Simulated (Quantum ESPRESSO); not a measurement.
# CoTe2 (Mattagamite): orders under biaxial strain

Wanted: the trend of the moments of CoTe2 (Mattagamite) with biaxial strain.

Calculated with Quantum ESPRESSO 7.5; PBEsol with U = 3.5 eV on Co d (ortho-atomic projectors); plane waves with GBRV 1.5 PBEsol potentials, no spin-orbit coupling.

The database entry behind the starting cell is an old determination (1938), so it need not match the best structure at ambient conditions.

### 1. The structure

It takes space group Pnnm (No. 58, orthorhombic). Conventional cell: a = 5.301 Å, b = 6.298 Å, c = 3.882 Å, α = 90.00°, β = 90.00°, γ = 90.00°. Nearest to Co lie 6 Te at 2.55 to 2.60 Å. Te has 3 Co at 2.55 to 2.60 Å and 1 Te at 2.92 Å nearest. Farther neighbours and most contacts between anions are not listed.

The cell comes from the Crystallography Open Database.

### 2. Biaxial 0.94, ferro ++

Lengths in the Cartesian xy plane scale by the factor; z is kept. Atoms keep their fractional places. Seeded atoms are those given a starting moment.

The input, pw.in:

```
&CONTROL
  calculation = 'scf'
  prefix = 'pwscf'
  outdir = './tmp'
  pseudo_dir = './pseudo'
  disk_io = 'nowf'
  tprnfor = .true.
  tstress = .true.
/
&SYSTEM
  ibrav = 0
  nat = 6
  ntyp = 2
  ecutwfc = 40
  ecutrho = 280
  nbnd = 42
  occupations = 'smearing'
  smearing = 'fd'
  degauss = 0.00734986
  nspin = 2
  starting_magnetization(1) = 0.1765
  starting_magnetization(2) = 0
/
&ELECTRONS
  conv_thr = 1.2d-08
  electron_maxstep = 150
  mixing_beta = 0.3
/
ATOMIC_SPECIES
Co     58.9332 co_pbesol_v1.2.uspp.F.UPF
Te    127.6000 te_pbesol_v1.uspp.F.UPF
CELL_PARAMETERS angstrom
   4.9829400000    0.0000000000    0.0000000000
   0.0000000000    5.9201200000    0.0000000000
   0.0000000000    0.0000000000    3.8820000000
ATOMIC_POSITIONS crystal
Co      0.0000000000    0.0000000000    0.0000000000
Co      0.5000000000    0.5000000000    0.5000000000
Te      0.2200000000    0.3600000000    0.0000000000
Te      0.2800000000    0.8600000000    0.5000000000
Te      0.7800000000    0.6400000000    0.0000000000
Te      0.7200000000    0.1400000000    0.5000000000
K_POINTS automatic
6 6 6 0 0 0
HUBBARD {ortho-atomic}
U Co-3d 3.5000
```

On the command line:

```bash
OMP_NUM_THREADS=1 mpirun -n 4 pw.x -nk 4 -in pw.in > pw.out
```

Output:

```text
Program PWSCF v.7.5 starts

     Message from routine setup:
     using ibrav=0 with symmetry is DISCOURAGED, use correct ibrav instead

     K-points division:     npool     =       4
     Subspace diagonalization in iterative solution of the eigenvalue problem:

     bravais-lattice index     =            0
     lattice parameter (alat)  =       9.4164  a.u.
     unit-cell volume          =     772.8021 (a.u.)^3
     number of atoms/cell      =            6
     number of atomic types    =            2
     number of electrons       =        58.00
     number of Kohn-Sham states=           42
     kinetic-energy cutoff     =      40.0000  Ry
     charge density cutoff     =     280.0000  Ry
     scf convergence threshold =      1.2E-08
     mixing beta               =       0.3000
     number of iterations used =            8  plain     mixing
     Exchange-correlation= SLA  PW   PSX  PSC
                           (   1   4  10   8   0   0   0)
     Hubbard projectors: ortho-atomic
     Hubbard parameters of DFT+U (Dudarev formulation) in eV:
     U(Co-3d) =  3.5000

     Internal variables: lda_plus_u =T, lda_plus_u_kind = 0

     Internal variables: orbital_resolved =F, hub_pot_fix =F, apply_U = F

     celldm(1)=   9.416392  celldm(2)=   0.000000  celldm(3)=   0.000000
     celldm(4)=   0.000000  celldm(5)=   0.000000  celldm(6)=   0.000000

     crystal axes: (cart. coord. in units of alat)
               a(1) = (   1.000000   0.000000   0.000000 )
               a(2) = (   0.000000   1.188078   0.000000 )
               a(3) = (   0.000000   0.000000   0.779058 )

     reciprocal axes: (cart. coord. in units 2 pi/alat)
               b(1) = (  1.000000  0.000000  0.000000 )
               b(2) = (  0.000000  0.841696  0.000000 )
               b(3) = (  0.000000  0.000000  1.283601 )

     PseudoPot. # 1 for Co read from file:
     co_pbesol_v1.2.uspp.F.UPF
     Pseudo is Ultrasoft + core correction, Zval = 17.0

     PseudoPot. # 2 for Te read from file:
     te_pbesol_v1.uspp.F.UPF
     Pseudo is Ultrasoft + core correction, Zval =  6.0

     atomic species   valence    mass     pseudopotential
     Co               17.00    58.93320     Co( 1.00)
     Te                6.00   127.60000     Te( 1.00)

     Starting magnetic structure
     atomic species   magnetization
     Co              0.176
     Te              0.000

      8 Sym. Ops., with inversion, found ( 4 have fractional translation)

   Cartesian axes

     site n.     atom                  positions (alat units)
         1        Co     tau(   1) = (   0.0000000   0.0000000   0.0000000  )
         2        Co     tau(   2) = (   0.5000000   0.5940389   0.3895291  )
         3        Te     tau(   3) = (   0.2200000   0.4277080   0.0000000  )
         4        Te     tau(   4) = (   0.2800000   1.0217468   0.3895291  )
         5        Te     tau(   5) = (   0.7800000   0.7603697   0.0000000  )
         6        Te     tau(   6) = (   0.7200000   0.1663309   0.3895291  )

     number of k points=    64  Fermi-Dirac smearing, width (Ry)=  0.0073
                       cart. coord. in units 2pi/alat
        k(    1) = (   0.0000000   0.0000000   0.0000000), wk =   0.0046296
        k(    2) = (   0.0000000   0.0000000   0.2139335), wk =   0.0092593
        k(    3) = (   0.0000000   0.0000000   0.4278671), wk =   0.0092593
        k(    4) = (   0.0000000   0.0000000  -0.6418006), wk =   0.0046296
        k(    5) = (   0.0000000   0.1402826   0.0000000), wk =   0.0092593
        [... 59 further k-points ...]

     Dense  grid:    61195 G-vectors     FFT dimensions: (  54,  60,  40)

     Smooth grid:    26349 G-vectors     FFT dimensions: (  40,  48,  30)

     Check: negative core charge=   -0.000006
     Generating pointlists ...
     new r_m :   0.1984 (alat units)  1.8682 (a.u.) for type    1
     new r_m :   0.1984 (alat units)  1.8682 (a.u.) for type    2

     Initial potential from superposition of free atoms

     starting charge      55.9992, renormalised to      58.0000

     STARTING HUBBARD OCCUPATIONS:

     =================== HUBBARD OCCUPATIONS ===================
     ------------------------ ATOM    1 ------------------------
     Tr[ns(  1)] (up, down, total) =   5.00000  2.00000  7.00000
     Atomic magnetic moment for atom   1 =   3.00000
     [... lines left out ...]
     ------------------------ ATOM    2 ------------------------
     Tr[ns(  2)] (up, down, total) =   5.00000  2.00000  7.00000
     Atomic magnetic moment for atom   2 =   3.00000
     [... lines left out ...]
     Number of occupied Hubbard levels =   14.0000

     Atomic wfc used for Hubbard projectors are orthogonalized

     Starting wfcs are   42 randomized atomic wfcs

     Self-consistent Calculation

     iteration #  1     ecut=    40.00 Ry     beta= 0.30
     Davidson diagonalization with overlap
     ethr =  1.00E-02,  avg # of iterations =  5.4

     =================== HUBBARD OCCUPATIONS ===================
     ------------------------ ATOM    1 ------------------------
     Tr[ns(  1)] (up, down, total) =   4.25888  0.98435  5.24323
     Atomic magnetic moment for atom   1 =   3.27453
     [... lines left out ...]
     ------------------------ ATOM    2 ------------------------
     Tr[ns(  2)] (up, down, total) =   4.25888  0.98435  5.24323
     Atomic magnetic moment for atom   2 =   3.27453
     [... lines left out ...]
     Number of occupied Hubbard levels =   10.4865

     total energy              =    -696.85558901 Ry
     estimated scf accuracy    <      13.84154065 Ry

     total magnetization       =     6.40 Bohr mag/cell
     absolute magnetization    =     6.78 Bohr mag/cell

     iteration #  2     ecut=    40.00 Ry     beta= 0.30
     Davidson diagonalization with overlap
     ethr =  1.00E-02,  avg # of iterations =  3.0

     total energy              =    -700.63732379 Ry
     estimated scf accuracy    <      20.67712295 Ry

     total magnetization       =     0.36 Bohr mag/cell
     absolute magnetization    =     0.41 Bohr mag/cell

     [... further iterations left out ...]

     iteration # 18     ecut=    40.00 Ry     beta= 0.30
     Davidson diagonalization with overlap
     ethr =  2.15E-11,  avg # of iterations =  2.6

     total energy              =    -701.98029069 Ry
     estimated scf accuracy    <       0.00000001 Ry

     total magnetization       =     1.99 Bohr mag/cell
     absolute magnetization    =     2.59 Bohr mag/cell

     iteration # 19     ecut=    40.00 Ry     beta= 0.30
     Davidson diagonalization with overlap
     ethr =  2.15E-11,  avg # of iterations =  2.0

     Magnetic moment per site  (integrated on atomic sphere of radius R)
     atom   1 (R=0.198)  charge= 15.5991  magn=  1.0582
     atom   2 (R=0.198)  charge= 15.5991  magn=  1.0582
     atom   3 (R=0.198)  charge=  2.3500  magn= -0.0128
     atom   4 (R=0.198)  charge=  2.3500  magn= -0.0128
     atom   5 (R=0.198)  charge=  2.3500  magn= -0.0128
     atom   6 (R=0.198)  charge=  2.3500  magn= -0.0128

     End of self-consistent calculation

     =================== HUBBARD OCCUPATIONS ===================
     ------------------------ ATOM    1 ------------------------
     Tr[ns(  1)] (up, down, total) =   4.54099  3.49355  8.03453
     Atomic magnetic moment for atom   1 =   1.04744
     [... lines left out ...]
     ------------------------ ATOM    2 ------------------------
     Tr[ns(  2)] (up, down, total) =   4.54099  3.49355  8.03453
     Atomic magnetic moment for atom   2 =   1.04744
     [... lines left out ...]
     Number of occupied Hubbard levels =   16.0691

     Number of k-points >= 100: set verbosity='high' to print the bands.

     the Fermi energy is    12.6337 ev

!    total energy              =    -701.98029070 Ry
     estimated scf accuracy    <          8.1E-10 Ry
     smearing contrib. (-TS)   =      -0.00434274 Ry
     internal energy E=F+TS    =    -701.97594795 Ry

     The total energy is F=E-TS. E is the sum of the following terms:
     one-electron contribution =    -514.40339195 Ry
     hartree contribution      =     288.55114307 Ry
     xc contribution           =    -123.19493305 Ry
     ewald contribution        =    -353.22028086 Ry
     Hubbard energy            =       0.29151484 Ry

     total magnetization       =     1.99 Bohr mag/cell
     absolute magnetization    =     2.59 Bohr mag/cell

     convergence has been achieved in  19 iterations

     Forces acting on atoms (cartesian axes, Ry/au):

     atom    1 type  1   force =     0.00000000    0.00000000    0.00000000
     atom    2 type  1   force =     0.00000000    0.00000000    0.00000000
     atom    3 type  2   force =     0.01985586    0.00678294   -0.00000000
     atom    4 type  2   force =    -0.01985586    0.00678294    0.00000000
     atom    5 type  2   force =    -0.01985586   -0.00678294   -0.00000000
     atom    6 type  2   force =     0.01985586   -0.00678294    0.00000000

     Total force =     0.041965     Total SCF correction =     0.000005

     Computing stress (Cartesian axis) and pressure

          total   stress  (Ry/bohr**3)                   (kbar)     P=      175.00
   0.00128156   0.00000000   0.00000000          188.52        0.00        0.00
   0.00000000   0.00161925   0.00000000            0.00      238.20        0.00
   0.00000000   0.00000000   0.00066816            0.00        0.00       98.29

=------------------------------------------------------------------------------=
   JOB DONE.
=------------------------------------------------------------------------------=
```

Elapsed: 2.3 min, on 4 MPI ranks of Arm Neoverse V2, shared host; peak memory 0.95 GiB.

Spin moment in the atom's sphere by atom:

| atom | spin moment in the atom's sphere (μB) |
| --- | --- |
| Co1 | 1.06 |
| Co2 | 1.06 |
| Te3 | -0.01 |
| Te4 | -0.01 |
| Te5 | -0.01 |
| Te6 | -0.01 |

This step gave:

| Item | Value |
| --- | --- |
| smearing term TS | 0.05909 eV |
| pressure | 17.50 GPa |
| magnetization | 1.988 μB |
| absolute magnetization | 2.587 μB |
| final state | ferromagnetic |

### 3. Biaxial 0.94, antiferro +-

pw.in, as its differences from that of step 2:

```diff
@@ -12,6 +12,6 @@
   nat = 6
-  ntyp = 2
+  ntyp = 3
   ecutwfc = 40
   ecutrho = 280
-  nbnd = 42
+  nbnd = 39
   occupations = 'smearing'
@@ -21,3 +21,4 @@
   starting_magnetization(1) = 0.1765
-  starting_magnetization(2) = 0
+  starting_magnetization(2) = -0.1765
+  starting_magnetization(3) = 0
 /
@@ -29,3 +30,4 @@
 ATOMIC_SPECIES
-Co     58.9332 co_pbesol_v1.2.uspp.F.UPF
+Co1    58.9332 co_pbesol_v1.2.uspp.F.UPF
+Co2    58.9332 co_pbesol_v1.2.uspp.F.UPF
 Te    127.6000 te_pbesol_v1.uspp.F.UPF
@@ -36,4 +38,4 @@
 ATOMIC_POSITIONS crystal
-Co      0.0000000000    0.0000000000    0.0000000000
-Co      0.5000000000    0.5000000000    0.5000000000
+Co1     0.0000000000    0.0000000000    0.0000000000
+Co2     0.5000000000    0.5000000000    0.5000000000
 Te      0.2200000000    0.3600000000    0.0000000000
@@ -45,2 +47,3 @@
 HUBBARD {ortho-atomic}
-U Co-3d 3.5000
+U Co1-3d 3.5000
+U Co2-3d 3.5000
```

Output:

```text
     [... lines left out ...]
Program PWSCF v.7.5 starts
     [... lines left out ...]
     number of atoms/cell      =            6
     [... lines left out ...]
     number of electrons       =        58.00
     number of Kohn-Sham states=           39
     kinetic-energy cutoff     =      40.0000  Ry
     charge density cutoff     =     280.0000  Ry
     scf convergence threshold =      1.2E-08
     [... lines left out ...]
      4 Sym. Ops., with inversion, found
     [... lines left out ...]
     number of k points=    80  Fermi-Dirac smearing, width (Ry)=  0.0073
     [... lines left out ...]
     iteration # 25     ecut=    40.00 Ry     beta= 0.30
     [... lines left out ...]
     Magnetic moment per site  (integrated on atomic sphere of radius R)
     atom   1 (R=0.198)  charge= 15.6078  magn=  0.8267
     atom   2 (R=0.198)  charge= 15.6077  magn= -0.8296
     atom   3 (R=0.198)  charge=  2.3477  magn=  0.0005
     atom   4 (R=0.198)  charge=  2.3477  magn= -0.0005
     atom   5 (R=0.198)  charge=  2.3477  magn=  0.0005
     atom   6 (R=0.198)  charge=  2.3477  magn= -0.0005
     [... lines left out ...]
     Tr[ns(  1)] (up, down, total) =   4.44010  3.61527  8.05537
     [... lines left out ...]
     Tr[ns(  2)] (up, down, total) =   3.61374  4.44143  8.05517
     [... lines left out ...]
     the Fermi energy is    12.6832 ev
!    total energy              =    -701.96651009 Ry
     estimated scf accuracy    <          8.2E-09 Ry
     smearing contrib. (-TS)   =      -0.00751674 Ry
     [... lines left out ...]
     total magnetization       =    -0.00 Bohr mag/cell
     absolute magnetization    =     1.98 Bohr mag/cell
     convergence has been achieved in  25 iterations
     [... lines left out ...]
     Total force =     0.039820     Total SCF correction =     0.000031
     [... lines left out ...]
          total   stress  (Ry/bohr**3)                   (kbar)     P=      168.60
     [... lines left out ...]
```

Elapsed: 3.4 min, on 4 MPI ranks; peak memory 1 GiB.

Spin moment in the atom's sphere by atom:

| atom | spin moment in the atom's sphere (μB) |
| --- | --- |
| Co1 | 0.827 |
| Co2 | -0.830 |
| Te3 | 0.001 |
| Te4 | -0.001 |
| Te5 | 0.001 |
| Te6 | -0.001 |

Read from the output:

| Item | Value |
| --- | --- |
| smearing term TS | 0.1023 eV |
| pressure | 16.86 GPa |
| magnetization | 0 μB |
| absolute magnetization | 1.984 μB |
| final state | antiferromagnetic |

[end of part 1 of 2]

[Logs and program files are shortened in this print: banners, set-up blocks, solver, clock and traceback lines can be left out without a mark of their own.]

[Logs are printed without paths, hosts, clocks, repeated set-up lines and the standing remarks that a program may print on its own settings, such as how far it seeks lower states.]

[Hosts, paths, dates, database ids (printed as entryN), source tags and the programs' standing remarks are cut or masked in the printed files.]

[Where a cell is said to come from a database of computed structures, the database is the Materials Project.]
